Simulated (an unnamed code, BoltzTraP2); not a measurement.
# Band extrema and thermoelectric coefficients of NaLaS2

Aim: where do the bands of NaLaS2 have their extrema, how heavy are electrons and holes, and what Seebeck coefficient follows?

Calculated with the unnamed code; DFT LDA, scalar-relativistic, plane waves, PAW.

## 1. The structure

Symmetry: P4/mmm, No. 123, tetragonal system. Conventional cell: a = 4.202 Å, b = 4.202 Å, c = 5.656 Å, α = 90.00°, β = 90.00°, γ = 90.00°. Nearest to Na lie 6 S at 2.83 to 2.97 Å. Nearest to La lie 6 S at 2.83 to 2.97 Å. Nearest to S lie 2 Na at 2.83 Å and 4 La at 2.97 Å. Nearest to S lie 2 La at 2.83 Å and 4 Na at 2.97 Å. Farther neighbours and most contacts between anions are not listed.

## 2. A first look on a coarse mesh

A cheap first run: it tells metal from semiconductor and sets the mesh and the occupations of what follows.

input.yaml

```yaml
crystal:
  lattice:
    - [4.20197, 0.0, 0.0]
    - [0.0, 4.20197, 0.0]
    - [0.0, 0.0, 5.655611]
  atoms:
    - { symbol: Na, position: [0.0, 0.0, 0.0] }
    - { symbol: La, position: [0.5, 0.5, 0.5] }
    - { symbol: S, position: [0.0, 0.0, 0.5] }
    - { symbol: S, position: [0.5, 0.5, 0.0] }
kpoints:
  mp_grid: { grid: [4, 4, 4] }
hamiltonian:
  xc: lda
scf:
  occupations: { method: gaussian, width: 0.1 }
output:
  forces: true
  stress: true
  eigenvalues: true
```

On the command line:

```console
$ dft run input.yaml --threads 2 --pin off --max-ram 5120MiB --backend cpu --events-out ev --progress --plain --runs-dir out
```

Numbers of over 12 decimals in the logs are rounded to 6 here.

Output:

```text
Engine: dft, aarch64-unknown-linux-gnu
Pseudopotentials: kind: paw
Pseudopotential: Na, paw, valence charge 9, recommended cutoff 420 eV (normal), Na.paw
Pseudopotential: La, paw, valence charge 11, recommended cutoff 420 eV (normal), La.paw
Pseudopotential: S, paw, valence charge 6, recommended cutoff 420 eV (normal), S.paw
Functional definition: SPW92
  exchange = slater_x
  correlation = pw_c
Crystal: 4 atoms, lattice volume = 99.859 Å³
Basis set: ecut = 420 eV, 1927 PW (Γ)
Bands: 20, of which v1, the nominal top of the filled ones, is band 16 counted from 1 (15 counted from 0)
Symmetry: 16 space group operations
Space group: P4/mmm (ITA 123), of the structure as read, at distance tolerance 4.6e-5 Å
k-points: 18 of 64
Non-local potential: Na, projectors of the file, l = 0: 3, l = 1: 2, l = 2: 1
Non-local potential: La, projectors of the file, l = 0: 3, l = 1: 2, l = 2: 2, l = 3: 3
Non-local potential: S, projectors of the file, l = 0: 2, l = 1: 2, l = 2: 2
PAW form: soft (Blöchl's): semilocal exchange-correlation on the pseudo side does not see the compensation charge
PAW frozen core: Na, regenerated for the run's functional, and the local potential with it (the file was generated under x = pbe(κ = 0.804, μ = 0.219515), c = pbe(β = 0.066725))
PAW frozen core: La, regenerated for the run's functional, and the local potential with it (the file was generated under x = pbe(κ = 0.804, μ = 0.219515), c = pbe(β = 0.066725))
PAW frozen core: S, regenerated for the run's functional, and the local potential with it (the file was generated under x = pbe(κ = 0.804, μ = 0.219515), c = pbe(β = 0.066725))
PAW one-centre angular grid: Na, 110 points (default); XC on 64 Gauss nodes
PAW one-centre angular grid: La, 590 points (default); XC on 64 Gauss nodes
PAW one-centre angular grid: S, 110 points (default); XC on 64 Gauss nodes
Initial density: superposition of atomic densities (neutral atoms: chi_scale 0, normalization atom), corrected by the library's trained network
Initial wavefunctions: pseudopotential atomic-orbital guess
Functional: x = slater, c = lda
SCF iter   1: F=—  HF=-9288.951785 eV  |F-HF|=—  |Δ(HF+E_count)|=         —  Δρ=6.27e-3  dr2=3.26e-2  ethr=1.77e-3  ⟨swp⟩=3.9  Hψ=1386  notcnv=0
preconditioner: auto → Resta (q_TF=auto, 2.257 Å⁻¹)  ε∞=4.3  [insulator: Δε(μ)=0.667 eV  Ē_g=9.578 eV  σ=0.100 eV  W_gap=1.00  n_scr=20 (ndim 8)  ℏωp=17.4 eV  f_vac=0.000  D(μ)=0.00/eV (n_scr^D=0)  ε∞_Penn≈4.3]
SCF iter   2: F=—  HF=-9288.941155 eV  |F-HF|=—  |Δ(HF+E_count)|=   1.06e-2  Δρ=2.53e-3  dr2=4.23e-3  ethr=1.02e-4  ⟨swp⟩=2.5  Hψ=864  notcnv=0
SCF iter   3: F=—  HF=-9288.940174 eV  |F-HF|=—  |Δ(HF+E_count)|=   9.81e-4  Δρ=9.46e-4  dr2=8.43e-4  ethr=1.32e-5  ⟨swp⟩=1.8  Hψ=469  notcnv=0
SCF iter   4: F=—  HF=-9288.939986 eV  |F-HF|=—  |Δ(HF+E_count)|=   1.88e-4  Δρ=1.74e-4  dr2=4.67e-5  ethr=2.64e-6  ⟨swp⟩=2.0  Hψ=502  notcnv=0
SCF iter   5: F=—  HF=-9288.939975 eV  |F-HF|=—  |Δ(HF+E_count)|=   1.07e-5  Δρ=6.07e-5  dr2=5.16e-6  ethr=1.46e-7  ⟨swp⟩=2.0  Hψ=646  notcnv=0
SCF iter   6: F=—  HF=-9288.939975 eV  |F-HF|=—  |Δ(HF+E_count)|=   8.64e-7  Δρ=1.12e-5  dr2=1.13e-7  ethr=1.61e-8  ⟨swp⟩=2.0  Hψ=606  notcnv=0
SCF iter   7: F=-9288.939975 eV  HF=-9288.939975 eV  |F-HF|=6.10e-9  |Δ(HF+E_count)|=   3.25e-8  Δρ=2.39e-6  dr2=9.39e-9  ethr=3.13e-10  ⟨swp⟩=5.8  Hψ=1645  notcnv=0
SCF 1 converged in 7 iterations: F = -9288.939975 eV  dr2 = 9.39e-9
  greatest PAW one-centre occupation: 0.999 electrons in one spin orbital (limit 2), on the Na atom at site 0 (counted from 0), in its partial waves of l = 0
SCF converged after 7 iterations
Free energy (F): -9288.939975 eV
Harris-Foulkes:  -9288.939975 eV  (|F-HF|=6.10e-9)
Internal energy: -9288.939975 eV  (E = F + TS)
E sigma→0 (E₀):  -9288.939975 eV
Entropy (-TS):   -0.000000 eV (-0.000 meV/atom)
Fermi energy:    6.016882 eV
--- Per-component energies (eV) ---
  E_band       = -266.475385
  E_kinetic    = 525.809080
  E_local      = -1889.202290  (includes V_loc(G=0)·N_el)
  E_nonlocal   = 276.082128
  E_hartree    = 656.709257
  E_xc         = -369.133604
  E_vxc        = -372.674838  (∫ρ·V_xc dr)
  E_paw        = -6627.385379  (= ΣΔE_a)
  E_vpaw       = -119.905019  (= ΣTr[D̂ρ^β])
  E_aug_tail   = -0.000028  (compensation charges beyond the density's cutoff)
  E_ewald      = -1862.589141
  E_core_change = 0.770001  (= ΣΔE_core)
  E_smearing   = -0.000000  (= −TS)
  E_closure    = 0.000000  (closes the sum)
  Σ components = -9288.939975   (vs F -9288.939975, Δ=0.00e0)
--- Forces (eV/Å), atoms counted from 1 ---
  atom   1  Na    -0.00000000     0.00000000     0.00000000
  atom   2  La    -0.00000000    -0.00000000     0.00000000
  atom   3  S      0.00000000     0.00000000     0.00000000
  atom   4  S      0.00000000     0.00000000     0.00000000
  max |Σ_I F_I| component: 3.99e-30 eV/Å
--- Stress (GPa, compression-positive) ---
       -3.498149       0.000000       0.000000
        0.000000      -3.498149       0.000000
        0.000000       0.000000      -3.813843
  P = ⅓ Tr σ = -3.6034 GPa (-36.034 kbar)
--- Band table (eV; the first three rows and the last of 18) ---
  k-point 0: bands = [... 12 lower, 4.3973, 5.5694, 5.6101, 5.6101, 6.3644, 8.5905, 8.7545, 8.9392]
  k-point 1: bands = [... 12 lower, 4.4131, 4.5151, 5.4013, 5.4013, 6.4048, 8.5640, 8.7505, 8.7779]
  k-point 2: bands = [... 12 lower, 4.4340, 4.4340, 5.2164, 5.2164, 6.4472, 8.5349, 8.7442, 8.7442]
  k-point 17: bands = [... 12 lower, 3.9707, 3.9997, 4.1620, 4.1620, 8.5861, 8.5861, 8.6721, 8.6721]
```

Elapsed: 1 s, on 2 threads of Arm Neoverse V2, shared host; peak memory 0.35 GiB; 1.9 s of CPU time.

A gap read on the k-mesh alone can miss the band edges.

This step gave:

- free energy: -9288.9400 eV
- pressure: -3.603 GPa
- energy per atom: -2322.2350 eV
- volume per atom: 24.96 Å³
- VBM k: 0, -0.5, 0
- CBM k: 0, 0, 0
- gap on the ground-state mesh: 0.7050 eV
- direct gap on the ground-state mesh: 0.7543 eV

The cell starts stretched (-3.6 GPa), and the mesh shows a gap of 0.71 eV.

## 3. Relaxation, k-mesh 6×6×6

Gaps and masses hang on the geometry, which is therefore relaxed at this level first.

input.yaml, the sections that differ from step 2:

```yaml
kpoints:
  mp_grid: { grid: [6, 6, 6] }
scf:
  occupations: { method: gaussian, width: 0.02 }
relax:
  adjacent_minimum: "off"
  f_tol: 0.005
  max_steps: 80
  cell: { stress_tol: 0.05 }
# crystal, hamiltonian, output: as in step 2
```

Output:

```text
[...]
Crystal: 4 atoms, lattice volume = 99.859 Å³
Basis set: ecut = 420 eV, 1927 PW (Γ)
Bands: 20, of which v1, the nominal top of the filled ones, is band 16 counted from 1 (15 counted from 0)
Symmetry: 16 space group operations
[...]
k-points: 40 of 216
[...]
SCF iter   1: F=—  HF=-9288.960948 eV  |F-HF|=—  |Δ(HF+E_count)|=         —  Δρ=6.30e-3  dr2=3.38e-2  ethr=1.77e-3  ⟨swp⟩=4.4  Hψ=3222  notcnv=0
[...]
SCF iter   7: F=-9288.949733 eV  HF=-9288.949733 eV  |F-HF|=7.71e-9  |Δ(HF+E_count)|=   3.41e-8  Δρ=2.68e-6  dr2=1.02e-8  ethr=3.13e-10  ⟨swp⟩=5.8  Hψ=3635  notcnv=0
SCF 1 converged in 7 iterations: F = -9288.949733 eV  dr2 = 1.02e-8
[...]
relax step   1: F+E_penalty+E_count = -9288.94973336 eV  Δ(F+E_penalty+E_count) = +0.000e0 eV  max|allowed force component| = 1.272e-29 eV/Å  Δτ_max = 0.0000 Å  P = -3.648 GPa  Ω = 99.859 Å³  (7 SCF iters, dr2 threshold 1.00e-7 eV, accepted)
Crystal: 4 atoms, lattice volume = 89.273 Å³
Basis set: ecut = 420 eV, 1739 PW (Γ)
[...]
iter 1 solved again at ethr=1.13e-4 eV; its pass at ethr=3.10e-3 eV (dr2=3.63e-2 eV) is discarded
[...]
SCF iter   6: F=-9288.973244 eV  HF=-9288.973244 eV  |F-HF|=2.83e-8  |Δ(HF+E_count)|=   7.61e-8  Δρ=9.91e-6  dr2=5.32e-8  ethr=1.25e-9  ⟨swp⟩=7.6  Hψ=4019  notcnv=0
the search or the solves at the SCF's close seem to have found levels that the self-consistency loop had missed (the run counts 1). By its estimate they hold under 1e-12 electrons; where the run keeps them, the occupations were computed again with them
SCF 2 converged in 6 iterations: F = -9288.973244 eV  dr2 = 5.32e-8
relax step   2: F+E_penalty+E_count = -9288.97324388 eV  Δ(F+E_penalty+E_count) = -2.351e-2 eV  max|allowed force component| = 1.302e-29 eV/Å  Δτ_max = 0.0000 Å  P = +3.709 GPa  Ω = 89.273 Å³  energy of the carried Pulay correction = +3.772e-4 eV  (6 SCF iters, dr2 threshold 4.00e-7 eV, accepted)
Crystal: 4 atoms, lattice volume = 94.287 Å³
Basis set: ecut = 420 eV, 1851 PW (Γ)
[...]
SCF iter   6: F=-9289.022220 eV  HF=-9289.022220 eV  |F-HF|=6.40e-9  |Δ(HF+E_count)|=   2.18e-8  Δρ=4.67e-6  dr2=1.65e-8  ethr=1.25e-9  ⟨swp⟩=6.3  Hψ=3797  notcnv=0
[...]
SCF 3 converged in 6 iterations: F = -9289.022220 eV  dr2 = 1.65e-8
relax step   3: F+E_penalty+E_count = -9289.02222039 eV  Δ(F+E_penalty+E_count) = -4.898e-2 eV  max|allowed force component| = 4.930e-30 eV/Å  Δτ_max = 0.0000 Å  P = -0.340 GPa  Ω = 94.287 Å³  energy of the carried Pulay correction = +1.933e-4 eV  (6 SCF iters, dr2 threshold 4.00e-7 eV, accepted)
[...]
relax step   4: F+E_penalty+E_count = -9289.02281079 eV  Δ(F+E_penalty+E_count) = -5.904e-4 eV  max|allowed force component| = 4.142e-30 eV/Å  Δτ_max = 0.0000 Å  P = -0.026 GPa  Ω = 93.827 Å³  energy of the carried Pulay correction = +2.097e-4 eV  (4 SCF iters, dr2 threshold 3.78e-7 eV, accepted)
[...]
SCF iter   5: F=-9289.022625 eV  HF=-9289.022625 eV  |F-HF|=1.46e-11  |Δ(HF+E_count)|=  2.91e-11  Δρ=1.60e-7  dr2=2.44e-11  ethr=1.00e-12  ⟨swp⟩=3.1  Hψ=3401  notcnv=0
SCF 5 converged in 5 iterations: F = -9289.022625 eV  dr2 = 2.44e-11
relax step   5: F+E_penalty+E_count = -9289.02262531 eV  Δ(F+E_penalty+E_count) = +1.855e-4 eV  max|allowed force component| = 5.670e-31 eV/Å  Δτ_max = 0.0000 Å  P = -0.026 GPa  Ω = 93.827 Å³  stress off target by 4.87e-2 GPa  SCF on the basis re-selected at this cell (its energy is not comparable with the rows above)  (5 SCF iters)
basis re-selected at this cell: Δ(F+E_penalty+E_count) = +1.855e-4 eV, ΔP = -0.000 GPa vs the last step (what re-selecting the basis moved, of the pressure what is left beyond the Pulay correction that the steps carried, after the strain that the cell walked since its last selection, with what the two solves' SCF thresholds leave and, on support functions, any second-order correction that the steps lacked; it is no m [...]
SCF converged after 5 iterations
Free energy (F): -9289.022625 eV
[...]
Internal energy: -9289.022625 eV  (E = F + TS)
E sigma→0 (E₀):  -9289.022625 eV
Fermi energy:    6.604892 eV
[...]
--- Stress (GPa, compression-positive) ---
       -0.048699       0.000000       0.000000
        0.000000      -0.048699       0.000000
        0.000000       0.000000       0.019265
  P = ⅓ Tr σ = -0.0260 GPa (-0.260 kbar)
--- Band table (eV; the first three rows and the last of 40) ---
  k-point 0: bands = [... 12 lower, 5.0396, 6.2419, 6.2419, 6.2772, 6.8796, 9.4861, 9.6845, 9.7641]
  k-point 1: bands = [... 12 lower, 5.0464, 5.6560, 6.1250, 6.1250, 6.9011, 9.4682, 9.6815, 9.7042]
  k-point 2: bands = [... 12 lower, 5.0634, 5.0634, 5.9161, 5.9161, 6.9456, 9.4297, 9.6689, 9.6689]
  k-point 39: bands = [... 12 lower, 4.4476, 4.5149, 4.8823, 4.8823, 9.4973, 9.4973, 9.5578, 9.5578]
--- Relaxed structure (4 steps of the walk, 4 accepted, 1 SCFs on fresh bases) ---
  F+E_penalty+E_count = -9289.02262531 eV   max|allowed force component| = 5.670e-31 eV/Å   (the final SCF, on the basis selected at the relaxed cell)
  cell:  # Å, volume = 93.8273 Å³
    - [4.106782, 0, 0.0]
    - [0, 4.106782, 0.0]
    - [0.0, 0.0, 5.563216]
  atoms:
    - { symbol: Na, position: [0, 0, 0.0] }
    - { symbol: La, position: [0.5, 0.5, 0.500000] }
    - { symbol: S, position: [0, 0, 0.500000] }
    - { symbol: S, position: [0.5, 0.5, 0.0] }
```

It took 10 s on 2 threads; peak memory 0.4 GiB; 20 s of CPU time.

The steps of the relaxation:

```csv
step,energy less that of the first step (eV),largest force component (eV/Å),pressure (GPa),volume (Å³)
1,0.0000,0.0000,-3.65,99.86
2,-0.0235,0.0000,3.71,89.27
3,-0.0725,0.0000,-0.34,94.29
4,-0.0731,0.0000,-0.03,93.83
5*,-0.0729,0.0000,-0.03,93.83
```

Relaxation steps marked * repeat the geometry before them on a plane-wave basis chosen anew for their cell, so energy and pressure can jump there.

Forces are held to the 16 operations that the run works with; a distortion that breaks them can't arise in this run.

```csv
"conventional cell, symmetrised",before,after,change
a (Å),4.202,4.107,-2.3 %
b (Å),4.202,4.107,-2.3 %
c (Å),5.656,5.563,-1.6 %
volume (Å³/atom),24.96,23.46,-6.0 %
```

This step gave:

| Property | Result |
| --- | --- |
| free energy | -9289.0226 eV |
| pressure | -0.02604 GPa |
| energy per atom | -2322.2557 eV |
| volume per atom | 23.46 Å³ |
| VBM k | -0.5, -0.5, 0 |
| gap on the ground-state mesh | 0.5495 eV |
| direct gap on the ground-state mesh | 0.6024 eV |

The relaxation ends with a pressure of -0.03 GPa.

## 4. Relaxing the structure, k-mesh 10×10×6

This relaxation starts from the cell in which the run before ended, with a plane-wave basis chosen for that cell.

input.yaml, the sections that differ from step 3:

```yaml
crystal:
  lattice:
    - [4.1067820109, 0.0, 0.0]
    - [0.0, 4.1067820109, 0.0]
    - [0.0, 0.0, 5.5632157444]
  atoms:
    - { symbol: Na, position: [0.0, 0.0, 0.0] }
    - { symbol: La, position: [0.5, 0.5, 0.5] }
    - { symbol: S, position: [0.0, 0.0, 0.5] }
    - { symbol: S, position: [0.5, 0.5, 0.0] }
kpoints:
  mp_grid: { grid: [10, 10, 6] }
output:
  forces: true
  stress: true
  eigenvalues: true
  write_density: true
  write_potential: true
  elf: true
  volumetric_format: npy
# hamiltonian, scf, relax: as in step 3
```

Output:

```text
[...]
Crystal: 4 atoms, lattice volume = 93.827 Å³
Basis set: ecut = 420 eV, 1835 PW (Γ)
Bands: 20, of which v1, the nominal top of the filled ones, is band 16 counted from 1 (15 counted from 0)
Symmetry: 16 space group operations
[...]
k-points: 84 of 600
[...]
--- Relaxed structure (2 steps of the walk, 2 accepted, 1 SCFs on fresh bases) ---
[...]
cell:  # Å, volume = 93.7283 Å³
    - [4.104260, 0.0, 0.0]
    - [0.0, 4.104260, 0.0]
    - [0.0, 0.0, 5.564174]
  atoms:
    - { symbol: Na, position: [0, 0, 0.0] }
    - { symbol: La, position: [0.5, 0.5, 0.5] }
    - { symbol: S, position: [0, 0.0, 0.5] }
    - { symbol: S, position: [0.5, 0.5, 0.0] }
[key lines of the parts left out:]
SCF converged after 4 iterations
Free energy (F): -9289.023149 eV
Fermi energy:    6.613841 eV
P = ⅓ Tr σ = 0.0313 GPa (0.313 kbar)
```

Elapsed: 13 s, on 2 threads; peak memory 0.46 GiB; 25 s of CPU time.

Little changed from the start: no atom moved by 0.005 Å and no cell edge by 0.1 %.

Numbers from this step:

- free energy: -9289.0231 eV
- pressure: 0.03125 GPa
- energy per atom: -2322.2558 eV
- volume per atom: 23.43 Å³
- gap on the ground-state mesh: 0.5438 eV
- direct gap on the ground-state mesh: 0.5978 eV

Between step 3 and this run (k-mesh 10×10×6) the value for the gap on the ground-state mesh moves from 0.549 eV to 0.544 eV.

## 5. Tight relaxation

The runs that follow take small differences, which need a base closer to rest than an ordinary relaxation gives.

input.yaml

```yaml
crystal:
  lattice:
    - [4.1042604537, 0.0, 0.0]
    - [0.0, 4.1042604537, 0.0]
    - [0.0, 0.0, 5.5641744743]
  atoms:
    - { symbol: Na, position: [0.0, 0.0, 0.0] }
    - { symbol: La, position: [0.5, 0.5, 0.5] }
    - { symbol: S, position: [0.0, 0.0, 0.5] }
    - { symbol: S, position: [0.5, 0.5, 0.0] }
kpoints:
  mp_grid: { grid: [10, 10, 6] }
hamiltonian:
  xc: lda
scf:
  occupations: { method: fixed }
output:
  forces: true
  stress: true
  eigenvalues: true
relax:
  adjacent_minimum: "off"
  f_tol: 0.001
  max_steps: 60
  cell: { stress_tol: 0.01 }
```

Output:

```text
[...]
Crystal: 4 atoms, lattice volume = 93.728 Å³
Basis set: ecut = 420 eV, 1835 PW (Γ)
Bands: 20, of which v1, the nominal top of the filled ones, is band 16 counted from 1 (15 counted from 0)
Symmetry: 16 space group operations
[...]
k-points: 84 of 600
[...]
--- Relaxed structure (3 steps of the walk, 3 accepted, 1 SCFs on fresh bases) ---
[...]
cell:  # Å, volume = 93.7761 Å³
    - [4.105266, 0, 0]
    - [0, 4.105266, 0]
    - [0, 0, 5.564289]
  atoms:
    - { symbol: Na, position: [0, 0, 0] }
    - { symbol: La, position: [0.500000, 0.500000, 0.5] }
    - { symbol: S, position: [0, 0, 0.5] }
    - { symbol: S, position: [0.500000, 0.500000, 0.0] }
[key lines of the parts left out:]
SCF converged after 5 iterations
Free energy (F): -9289.023155 eV
Fermi energy:    6.335844 eV
P = ⅓ Tr σ = -0.0006 GPa (-0.006 kbar)
```

Wall time 15 s (2 threads); peak memory 0.45 GiB; 29 s of CPU time.

Little changed from the start: no atom moved by 0.005 Å and no cell edge by 0.1 %.

This step gave:

```yaml
free_energy: -9289.0232 eV
pressure: -6.06e-4 GPa
volume_per_atom: 23.44 Å³
gap_on_the_ground_state_mesh: 0.5463 eV
direct_gap_on_the_ground_state_mesh: 0.5999 eV
```

[end of part 1 of 3]

[Launcher and loader lines and one remark on files are left out of these logs.]

[Logs are printed without paths, hosts, clocks, repeated set-up lines and the standing remarks that a program may print on its own settings, such as how far it seeks lower states.]

[Hosts, paths, dates, database ids (printed as entryN), source tags and the programs' standing remarks are cut or masked in the printed files.]
